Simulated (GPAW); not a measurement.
# Mo L₃ ELNES/XANES of Mo on a W site in AlWO4 from DFT, part 2 of 3

Aim: near-edge spectra at the defect, next to it and farther off in Mo on a W site in AlWO4.

GPAW 26.7.0; X-ray absorption from dipole matrix elements to empty bands, plane-wave PAW LDA.

So far. Step 3 (Ground state of the crystal): The mesh shows a gap of 0.66 eV. The excited electron is kept all the same, which keeps the cell neutral.

## Step 5: Spectrum with XCH, Mo atom 1

The holes are 6.3 Å apart. In GPAW the data set carries the hole's charge, so charge=0 means a charged cell and charge=-1 a neutral one. The excited electron is kept in the cell, where it fills the lowest empty states and screens the hole. After the field has converged, empty bands are computed with the density fixed and the dipole matrix elements are summed.

The absorber has 2 O at 1.89 Å, 2 O at 1.98 Å and 2 O at 2.01 Å (distorted octahedral; the defect atom itself).

The input, xas.py:

```python
import numpy as np
from ase import Atoms
from ase.parallel import parprint, paropen
from gpaw import GPAW, PW, FermiDirac, Mixer, MixerDif, setup_paths
from gpaw.test import gen
setup_paths.insert(0, '.')
gen('Mo', name='fch2p', xcname='LDA', corehole=(2, 1, 1), write_xml=True)
from gpaw.mpi import world
world.barrier()

atoms = Atoms('MoW3Al4O16',
    cell=[[6.34346862, 0, 0],
     [0, -6.64345056, 0],
     [-3.17173431, 3.32172528, -5.64432692]],
    scaled_positions=[[0.8671812, 0.8670354, 0.7334287],
     [0.1333823, 0.1333112, 0.2649905],
     [0.3669629, 0.3665486, 0.7315573],
     [0.6350826, 0.6347434, 0.2689911],
     [0.5002153, 0.0001746, 0.9992867],
     [0.750529, 0.2496166, 0.4987676],
     [0.000455, 0.500018, 0.9988497],
     [0.2500927, 0.75063, 0.4994837],
     [0.501013, 0.6984623, 0.0002068],
     [0.7486384, 0.9682618, 0.4958291],
     [0.0013214, 0.2005727, 0.00116],
     [0.2511137, 0.4717264, 0.4996073],
     [0.5009143, 0.3027883, 0.0002648],
     [0.7480939, 0.5280134, 0.4958423],
     [0.0015035, 0.8017812, 0.0012024],
     [0.2504203, 0.0294746, 0.499556],
     [0.5772933, 0.8758721, 0.750015],
     [0.825429, 0.1247405, 0.2489923],
     [0.0755614, 0.3747706, 0.7486464],
     [0.3256152, 0.6250764, 0.2489912],
     [0.1739722, 0.875241, 0.7497849],
     [0.4252615, 0.1249189, 0.2489817],
     [0.6753463, 0.374744, 0.7488202],
     [0.9245048, 0.6249612, 0.2489071]],
    pbc=True)
atoms.calc = calc = GPAW(legacy_gpaw=True, mode=PW(450, force_complex_dtype=True), xc='LDA', setups={0: 'fch2p'},
    kpts={'size': (2, 2, 2), 'gamma': True}, occupations=FermiDirac(0.04),
    charge=-1, mixer=Mixer(0.1, 5, 50), maxiter=150,
    convergence={'density': 0.0001, 'eigenstates': 1e-6}, txt='scf.txt')
energy = atoms.get_potential_energy() + calc.get_reference_energy()
ef = calc.get_fermi_level()
out = dict(energy=energy, fermi=ef, forces=atoms.get_forces().tolist())
parprint(f'all-electron energy {energy:.4f} eV, Fermi level {ef:.4f} eV')
ev = np.array([[calc.get_eigenvalues(k, s) for k in range(len(calc.get_ibz_k_points()))] for s in range(calc.get_number_of_spins())])
out['homo'], out['lumo'], out['counts'] = ev[ev < ef].max(), ev[ev > ef].min(), sorted(set((ev < ef).sum((0, 2)).tolist()))
out['filled'] = (ev[:, 0] < ef).sum(1).tolist()

from ase.units import Ha
from gpaw.xas import dipole_matrix_elements
nb = int(calc.get_number_of_electrons() / 2) + 133
top, nb = nb, nb + 8 + nb // 12
nscf = calc.fixed_density(kpts={'size': (3, 3, 3), 'gamma': True}, nbands=nb,
    convergence={'bands': top, 'eigenstates': 5e-3}, maxiter=60, txt='nscf.txt')
cell = atoms.cell.array
ops = [cell.T @ U.T @ np.linalg.inv(cell.T) for U in nscf.wfs.kd.symmetry.op_scc]
filled = [82]  # bands filled in the ground state, by spin
E = np.arange(-6, 28, 0.1)
fwhm = np.interp(E, [4, 25], [1.78, 3.5])
Y, X, zero, highest = 0, 0, 1e9, 1e9
for spin in range(nscf.get_number_of_spins()):
    wfs = nscf.wfs
    mine = wfs.bd.get_slice()  # this rank's bands
    A = dipole_matrix_elements(wfs.setups[0])
    eps = np.zeros((wfs.kd.nibzkpts, nb))
    d = np.zeros((3, A.shape[1], wfs.kd.nibzkpts, nb), complex)
    for kpt in wfs.kpt_u:
        if kpt.s == spin and 0 in kpt.P_ani:
            eps[kpt.k, mine] = kpt.eps_n * Ha
            d[:, :, kpt.k, mine] = (kpt.weight * wfs.nspins / 2) ** 0.5 * np.inner(A, kpt.P_ani[0])
    world.sum(eps)
    world.sum(d)
    T = np.einsum('amkn,bmkn->abkn', d, d.conj()).real
    T = sum(np.einsum('ai,ijkn,bj->abkn', R, T, R) for R in ops) / len(ops)
    empty = np.ones_like(eps, bool) & (np.arange(nb) >= filled[spin])
    zero, highest = min(zero, eps[empty].min()), min(highest, eps[:, top - 1].min())
    lines = [(eps, T, empty)] if spin == 0 else lines + [(eps, T, empty)]
for eps, T, empty in lines:
    f = np.einsum('aakn->akn', T).reshape(3, -1)
    x = eps.ravel() - zero
    w = np.interp(x, E, fwhm) / 2.35482
    g = np.exp(-0.5 * ((E[:, None] - x) / w) ** 2) / (w * (2 * np.pi) ** 0.5)
    Y = Y + (f * empty.ravel()) @ g.T
    X = X + (f * ~empty.ravel()) @ g.T
out.update(E=E.round(2).tolist(), xas=Y.tolist(), xes=X.tolist(), zero=zero, valid=highest - zero, nk=len(eps), nb=nb)
for i in range(0, len(E), 10):
    parprint(f'{E[i]:7.2f}', *(f'{v:10.3e}' for v in Y[:, i]))
import json
with paropen('out.json', 'w') as f:
    json.dump(out, f)
```

Run with:

```console
OMP_NUM_THREADS=1 mpirun -n 4 gpaw python xas.py
```

Numbers of over 12 decimals in the logs are rounded to 6 here.

The program printed:

```text
Input parameters:
  charge: -1
  convergence: {density: 0.0001,
                eigenstates: 1e-06}
  kpts: {gamma: True,
         size: (2, 2, 2)}
  maxiter: 150
  mixer: {backend: pulay,
          beta: 0.1,
          method: separate,
          nmaxold: 5,
          weight: 50}
  mode: {ecut: 450.000000,
         force_complex_dtype: True,
         name: pw}
  occupations: {fixmagmom: False,
                name: fermi-dirac,
                width: 0.04}
  setups: {0: fch2p}

Initialize ...

[... PAW data sets ...]

Reference energy: -1481774.418062  # eV

Spin-paired calculation

[... convergence settings ...]
Symmetries present (total): 1
  [... symmetry matrices ...]

8 k-points: 2 x 2 x 2 Monkhorst-Pack grid + [1/4,1/4,1/4]
8 k-points in the irreducible part of the Brillouin zone
       k-points in crystal coordinates                weights
   0:     0.00000000    0.00000000    0.00000000          1/8
   1:     0.00000000    0.00000000    0.50000000          1/8
   2:     0.00000000    0.50000000    0.00000000          1/8
   3:     0.00000000    0.50000000    0.50000000          1/8
   4:     0.50000000    0.00000000    0.00000000          1/8
   5:     0.50000000    0.00000000    0.50000000          1/8
   6:     0.50000000    0.50000000    0.00000000          1/8
   7:     0.50000000    0.50000000    0.50000000          1/8

Wave functions: Plane wave expansion
  Cutoff energy: 450.000 eV
  Number of coefficients (min, max): 5138, 5179
  Pulay-stress correction: 0.000000 eV/Ang^3 (de/decut=0.000000)
  Using FFTW library
  Wavefunction extrapolation:
    Improved wavefunction reuse through dual PAW basis

Occupation numbers: Fermi-Dirac:
  width: 0.0400  # eV

Eigensolver
   Davidson(niter=2)

Densities:
  Coarse grid: 32*35*36 grid
  Fine grid: 64*70*72 grid
  Total Charge: 0.000000

Density mixing:
  Method: separate
  Backend: pulay
  Linear mixing parameter: 0.1
  old densities: 5
  Width of damping distribution: 1.1
  Damping of long wavelength oscillations: 50

[... Hamiltonian set-up ...]
Number of atoms: 24
Number of atomic orbitals: 132
Number of bands in calculation: 103
Number of valence electrons: 165
Bands to converge: occupied

... initialized

Initializing position-dependent things.

Density initialized from atomic densities
Creating initial wave functions:
  103 bands from LCAO basis set

                 O       O
                  WO   O     O
               O       O  Al
                 O O    W    O
              O AlW Al O O
                       O
           AlO     O    Mo

Atomic positions and initial magnetic moments

Positions:
   0 Mo     3.174696   -3.323858   -4.139711    ( 0.0000,  0.0000,  0.0000)
   1 W      0.005627   -0.005421   -1.495693    ( 0.0000,  0.0000,  0.0000)
   2 W      0.007512   -0.005115   -4.129149    ( 0.0000,  0.0000,  0.0000)
   3 W      3.175458   -3.323372   -1.518274    ( 0.0000,  0.0000,  0.0000)
   4 Al     0.003628    3.318196   -5.640301    ( 0.0000,  0.0000,  0.0000)
   5 Al     3.178999   -0.001547   -2.815207    ( 0.0000,  0.0000,  0.0000)
   6 Al    -3.165200   -0.003941   -5.637834    ( 0.0000,  0.0000,  0.0000)
[...]
21 O      1.907929   -0.002844   -1.405334    ( 0.0000,  0.0000,  0.0000)
  22 O      1.908979   -0.002218   -4.226586    ( 0.0000,  0.0000,  0.0000)
  23 O      5.075100   -3.325098   -1.404913    ( 0.0000,  0.0000,  0.0000)

Unit cell:
           periodic     x           y           z      points  spacing
  1. axis:    yes    6.343469    0.000000    0.000000    32     0.1728
  2. axis:    yes    0.000000   -6.643451    0.000000    35     0.1636
  3. axis:    yes   -3.171734    3.321725   -5.644327    36     0.1568

  Lengths:   6.343469   6.643451   7.276825
  Angles:  117.160202 115.840531  90.000000

Effective grid spacing dv^(1/3) = 0.1807

iter:   1  -242.338193
iter:   2  -226.300161   -0.77  -0.88
iter:   3  -218.708464   -0.90  -1.02
iter:   4  -217.613657   -1.34  -1.23
iter:   5  -217.802431   -1.61  -1.38
iter:   6  -217.011381   -2.17  -1.61
iter:   7  -216.987188   -3.39  -1.94
iter:   8  -216.887143   -2.81  -2.11
iter:   9  -216.882217   -3.70  -2.67
iter:  10  -216.881477c  -4.64  -2.94
iter:  11  -216.880912c  -5.00  -3.09
iter:  12  -216.880730c  -5.28  -3.25
iter:  13  -216.880654c  -5.78  -3.34
iter:  14  -216.880642c  -6.22c -3.47
iter:  15  -216.880618c  -6.51c -3.67
iter:  16  -216.880616c  -7.48c -4.24c

Converged after 16 iterations.

Dipole moment: (-1.280480, 0.121060, 0.904555) |e|*Ang

Energy contributions relative to reference atoms: (reference = -1481774.418062)

Kinetic:        +83.354745
Potential:      -87.755095
External:        +0.000000
XC:            -210.354085
Entropy (-ST):   -0.048688
Local:           -2.101837
SIC:             +0.000000
--------------------------
Free energy:   -216.904960
Extrapolated:  -216.880616

Showing only first 2 kpts
 Kpt  Band  Eigenvalues  Occupancy
  0    80      6.40361    2.00000
  0    81      7.33585    1.99998
  0    82      7.70314    1.83172
  0    83      8.30548    0.00001

  1    80      6.53762    2.00000
  1    81      7.46213    1.99956
  1    82      7.82190    0.71712
[...]
Fermi level: 7.79864

No gap
No difference between direct/indirect transitions

Forces in eV/Ang:
  0 Mo    0.01353   -0.00467   -0.14010
  1 W     0.00066    0.00909    0.20869
  2 W    -0.01256    0.00783    0.30583
  3 W     0.00586    0.00103   -1.00408
  4 Al    0.00782    0.00257   -0.04080
  5 Al   -0.01106    0.00468   -0.11070
  6 Al   -0.00900    0.00252    0.10850
[...]
21 O     0.08000    0.00423   -0.03413
 22 O    -0.07939   -0.00034   -0.02770
 23 O    -0.04817    0.00187    0.02059
Scalar-relativistic atomic LDA calculation for Mo (Molybdenum, Z=42)
Core hole in 2p state (2p occupation: 5.0)
750 radial gridpoints.
|------------------------------------------------|
|------------------------------------------------|
[... the atom generator's iteration count ...]

Energy contributions:
-------------------------
Kinetic:    +4069.939511
XC:          -114.986786
Potential:  -7904.251192
-------------------------
Total:      -3949.298467

state      eigenvalue         ekin         rmax
-----------------------------------------------
1s^2.0 :  -732.879458   922.442030        0.023
2s^2.0 :  -106.290244   189.651213        0.129
2p^5.0 :   -95.939490   182.814278        0.103
3s^2.0 :   -18.826083    51.152366        0.379
3p^6.0 :   -15.320829    47.719753        0.370
3d^10.0:    -9.563838    43.120998        0.311
4s^2.0 :    -2.902441    12.067156        0.960
4p^6.0 :    -1.920775     9.911429        1.029
4d^5.0 :    -0.535218     5.316639        1.263
5s^1.0 :    -0.422161     1.662325        2.644
5p^0.0 :    -0.258040     1.062298        3.253
-----------------------------------------------
(units: Bohr and Hartree)

Generating PAW setup
Kinetic energy of the core from tauc = 4036.610472
Cutoffs:
rc(s)=2.340
rc(p)=2.450
rc(d)=2.450
rc(vbar)=2.340
rc(comp)=2.270
rc(nct)=2.450

Kinetic energy of the core states: 3958.091103
Charge: 1.0
Core electrons: 27.0
Valence electrons: 14.0
Pseudo-core charge: 0.000160
Shape function alpha=1.941
Pseudo-electron charge 6.140063
state    eigenvalue         norm
--------------------------------
4s(2) :    -2.902441     0.422814
5s(1) :    -0.422161     0.980556
4p(6) :    -1.920775     0.275464
5p(0) :    -0.258040     0.974464
4d(5) :    -0.535218     0.532187
*d    :     0.464782
--------------------------------

Diagonalizing with gridspacing h=0.050

state   all-electron     PAW
-------------------------------
4s:      -2.902441    -2.903099
4p:      -1.920775    -1.922004
4d:      -0.535218    -0.537058
*f:                   -0.026104
-------------------------------
all-electron energy -1481991.2987 eV, Fermi level 7.7986 eV
[...]
25.00  5.217e-06  5.099e-06  6.479e-06
  26.00  5.806e-06  5.847e-06  5.933e-06
  27.00  6.460e-06  6.823e-06  5.468e-06
```

Run time: 2.4 min. Hardware: 4 MPI ranks of AMD EPYC 7R43, shared host; peak memory 0.54 GiB.

The Mo L₃ spectrum, Mo atom 1, excited-electron core hole (neutral cell) (energy from the bottom of the conduction band, which holds the excited electron; intensity scaled to a mean of 1 over the first 20 eV):

```csv
E (eV),isotropic,ε ∥ x,ε ∥ y,ε ∥ z
-2.00,0.05,0.08,0.02,0.05
-1.25,0.55,0.82,0.29,0.53
-0.50,2.23,3.33,1.46,1.90
0.25,3.66,5.40,2.83,2.76
1.00,2.82,3.77,2.51,2.17
1.75,1.90,1.55,2.03,2.13
2.50,2.34,1.20,2.80,3.02
3.25,3.70,2.43,4.32,4.36
4.00,3.96,3.94,4.09,3.85
4.75,2.42,3.49,2.03,1.75
5.50,0.99,1.65,0.73,0.60
6.25,0.39,0.57,0.32,0.29
7.00,0.20,0.25,0.16,0.18
7.75,0.12,0.13,0.08,0.15
8.50,0.11,0.10,0.06,0.17
9.25,0.14,0.12,0.10,0.21
10.00,0.18,0.15,0.15,0.25
10.75,0.22,0.20,0.19,0.28
11.50,0.25,0.25,0.22,0.30
12.25,0.29,0.29,0.24,0.33
13.00,0.32,0.32,0.29,0.37
13.75,0.36,0.34,0.34,0.41
14.50,0.39,0.36,0.38,0.42
15.25,0.40,0.37,0.40,0.42
16.00,0.40,0.38,0.40,0.41
16.75,0.40,0.39,0.40,0.41
17.50,0.41,0.41,0.41,0.41
18.25,0.42,0.41,0.44,0.40
19.00,0.41,0.40,0.46,0.38
19.75,0.39,0.37,0.45,0.36
20.50,0.36,0.35,0.40,0.34
21.25,0.34,0.33,0.36,0.34
22.00,0.33,0.32,0.33,0.36
22.75,0.34,0.31,0.32,0.39
23.50,0.34,0.31,0.31,0.41
24.25,0.35,0.31,0.31,0.42
25.00,0.35,0.33,0.32,0.41
25.75,0.37,0.36,0.36,0.38
26.50,0.38,0.39,0.40,0.36
27.25,0.40,0.42,0.44,0.34
```

Main maxima below 27 eV (height): 0.4 eV (3.67), 3.8 eV (4.12) and 18.4 eV (0.42). At an L edge the dipole rule selects empty d (and weakly s) states on the absorber, and the strong line at the onset measures the empty part of its d band.

The energy difference (zero at 2547 eV) isn't read as a photon energy: for so heavy an absorber the terms left out (core spin–orbit splitting, the hole's spin, the functional's error) amount to tens of eV or more.

## Step 6: Reference energy of the cell

The absorbing element, whose data set is made anew, changes for the next run, so it gets a reference energy of its own.

The input, scf.py:

```python
import numpy as np
from ase import Atoms
from ase.parallel import parprint, paropen
from gpaw import GPAW, PW, FermiDirac, Mixer, MixerDif, setup_paths
from gpaw.test import gen
setup_paths.insert(0, '.')
gen('O', name='nch1s', xcname='LDA', corehole=(1, 0, 0), write_xml=True)
from gpaw.mpi import world
world.barrier()

atoms = Atoms('MoW3Al4O16',
    cell=[[6.34346862, 0, 0],
     [0, -6.64345056, 0],
     [-3.17173431, 3.32172528, -5.64432692]],
    scaled_positions=[[0.8671812, 0.8670354, 0.7334287],
     [0.1333823, 0.1333112, 0.2649905],
     [0.3669629, 0.3665486, 0.7315573],
     [0.6350826, 0.6347434, 0.2689911],
     [0.5002153, 0.0001746, 0.9992867],
     [0.750529, 0.2496166, 0.4987676],
     [0.000455, 0.500018, 0.9988497],
     [0.2500927, 0.75063, 0.4994837],
     [0.501013, 0.6984623, 0.0002068],
     [0.7486384, 0.9682618, 0.4958291],
     [0.0013214, 0.2005727, 0.00116],
     [0.2511137, 0.4717264, 0.4996073],
     [0.5009143, 0.3027883, 0.0002648],
     [0.7480939, 0.5280134, 0.4958423],
     [0.0015035, 0.8017812, 0.0012024],
     [0.2504203, 0.0294746, 0.499556],
     [0.5772933, 0.8758721, 0.750015],
     [0.825429, 0.1247405, 0.2489923],
     [0.0755614, 0.3747706, 0.7486464],
     [0.3256152, 0.6250764, 0.2489912],
     [0.1739722, 0.875241, 0.7497849],
     [0.4252615, 0.1249189, 0.2489817],
     [0.6753463, 0.374744, 0.7488202],
     [0.9245048, 0.6249612, 0.2489071]],
    pbc=True)
atoms.calc = calc = GPAW(legacy_gpaw=True, mode=PW(450, force_complex_dtype=True), xc='LDA', setups={16: 'nch1s'},
    kpts={'size': (2, 2, 2), 'gamma': True}, occupations=FermiDirac(0.02),
    charge=0, mixer=Mixer(0.1, 5, 50), maxiter=150,
    convergence={'density': 0.0001, 'eigenstates': 1e-6}, txt='scf.txt')
energy = atoms.get_potential_energy() + calc.get_reference_energy()
ef = calc.get_fermi_level()
out = dict(energy=energy, fermi=ef, forces=atoms.get_forces().tolist())
parprint(f'all-electron energy {energy:.4f} eV, Fermi level {ef:.4f} eV')
ev = np.array([[calc.get_eigenvalues(k, s) for k in range(len(calc.get_ibz_k_points()))] for s in range(calc.get_number_of_spins())])
out['homo'], out['lumo'], out['counts'] = ev[ev < ef].max(), ev[ev > ef].min(), sorted(set((ev < ef).sum((0, 2)).tolist()))
out['filled'] = (ev[:, 0] < ef).sum(1).tolist()
import json
with paropen('out.json', 'w') as f:
    json.dump(out, f)
```

Run with:

```console
OMP_NUM_THREADS=1 mpirun -n 4 gpaw python scf.py
```

The program printed:

```text
Input parameters:
  convergence: {density: 0.0001,
                eigenstates: 1e-06}
  kpts: {gamma: True,
         size: (2, 2, 2)}
  maxiter: 150
  mixer: {backend: pulay,
          beta: 0.1,
          method: separate,
          nmaxold: 5,
          weight: 50}
  mode: {ecut: 450.000000,
         force_complex_dtype: True,
         name: pw}
  occupations: {fixmagmom: False,
                name: fermi-dirac,
[...]
2s(2) :    -0.872866     1.079797
*s    :     0.127134
2p(4) :    -0.337925     0.876472
*p    :     0.662075
*d    :     0.000000
--------------------------------

Diagonalizing with gridspacing h=0.050

state   all-electron     PAW
-------------------------------
2s:      -0.872866    -0.873954
2p:      -0.337925    -0.341740
*d:                    0.050276
*f:                    0.077289
-------------------------------
all-electron energy -1484538.4926 eV, Fermi level 7.9465 eV
[key lines of the parts left out:]
Converged after 15 iterations.
Dipole moment: (-1.020805, -0.154238, 0.742885) |e|*Ang
Free energy:   -210.146584
Fermi level: 7.94653
```

Elapsed: 51 s, on 4 MPI ranks; peak memory 0.36 GiB.

Reference energy: -1484538.493 eV with the cores included.

(Part 2 of 3 ends here.)

[Banner, clock and machine lines of the logs are left out without a mark of their own.]

[Logs are printed without paths, hosts, clocks, repeated set-up lines and the standing remarks that a program may print on its own settings, such as how far it seeks lower states.]

[Hosts, paths, dates, database ids (printed as entryN), source tags and the programs' standing remarks are cut or masked in the printed files.]

[Lists of maxima count a maximum above −3 eV only where it reaches 4 % of the highest in the window and stands out from its surroundings by 2 % of it (1.5 % where it reaches 55 %); shoulders and weaker maxima are passed over, and of the rest the first, up to two pre-edge ones and the few strongest are named.]
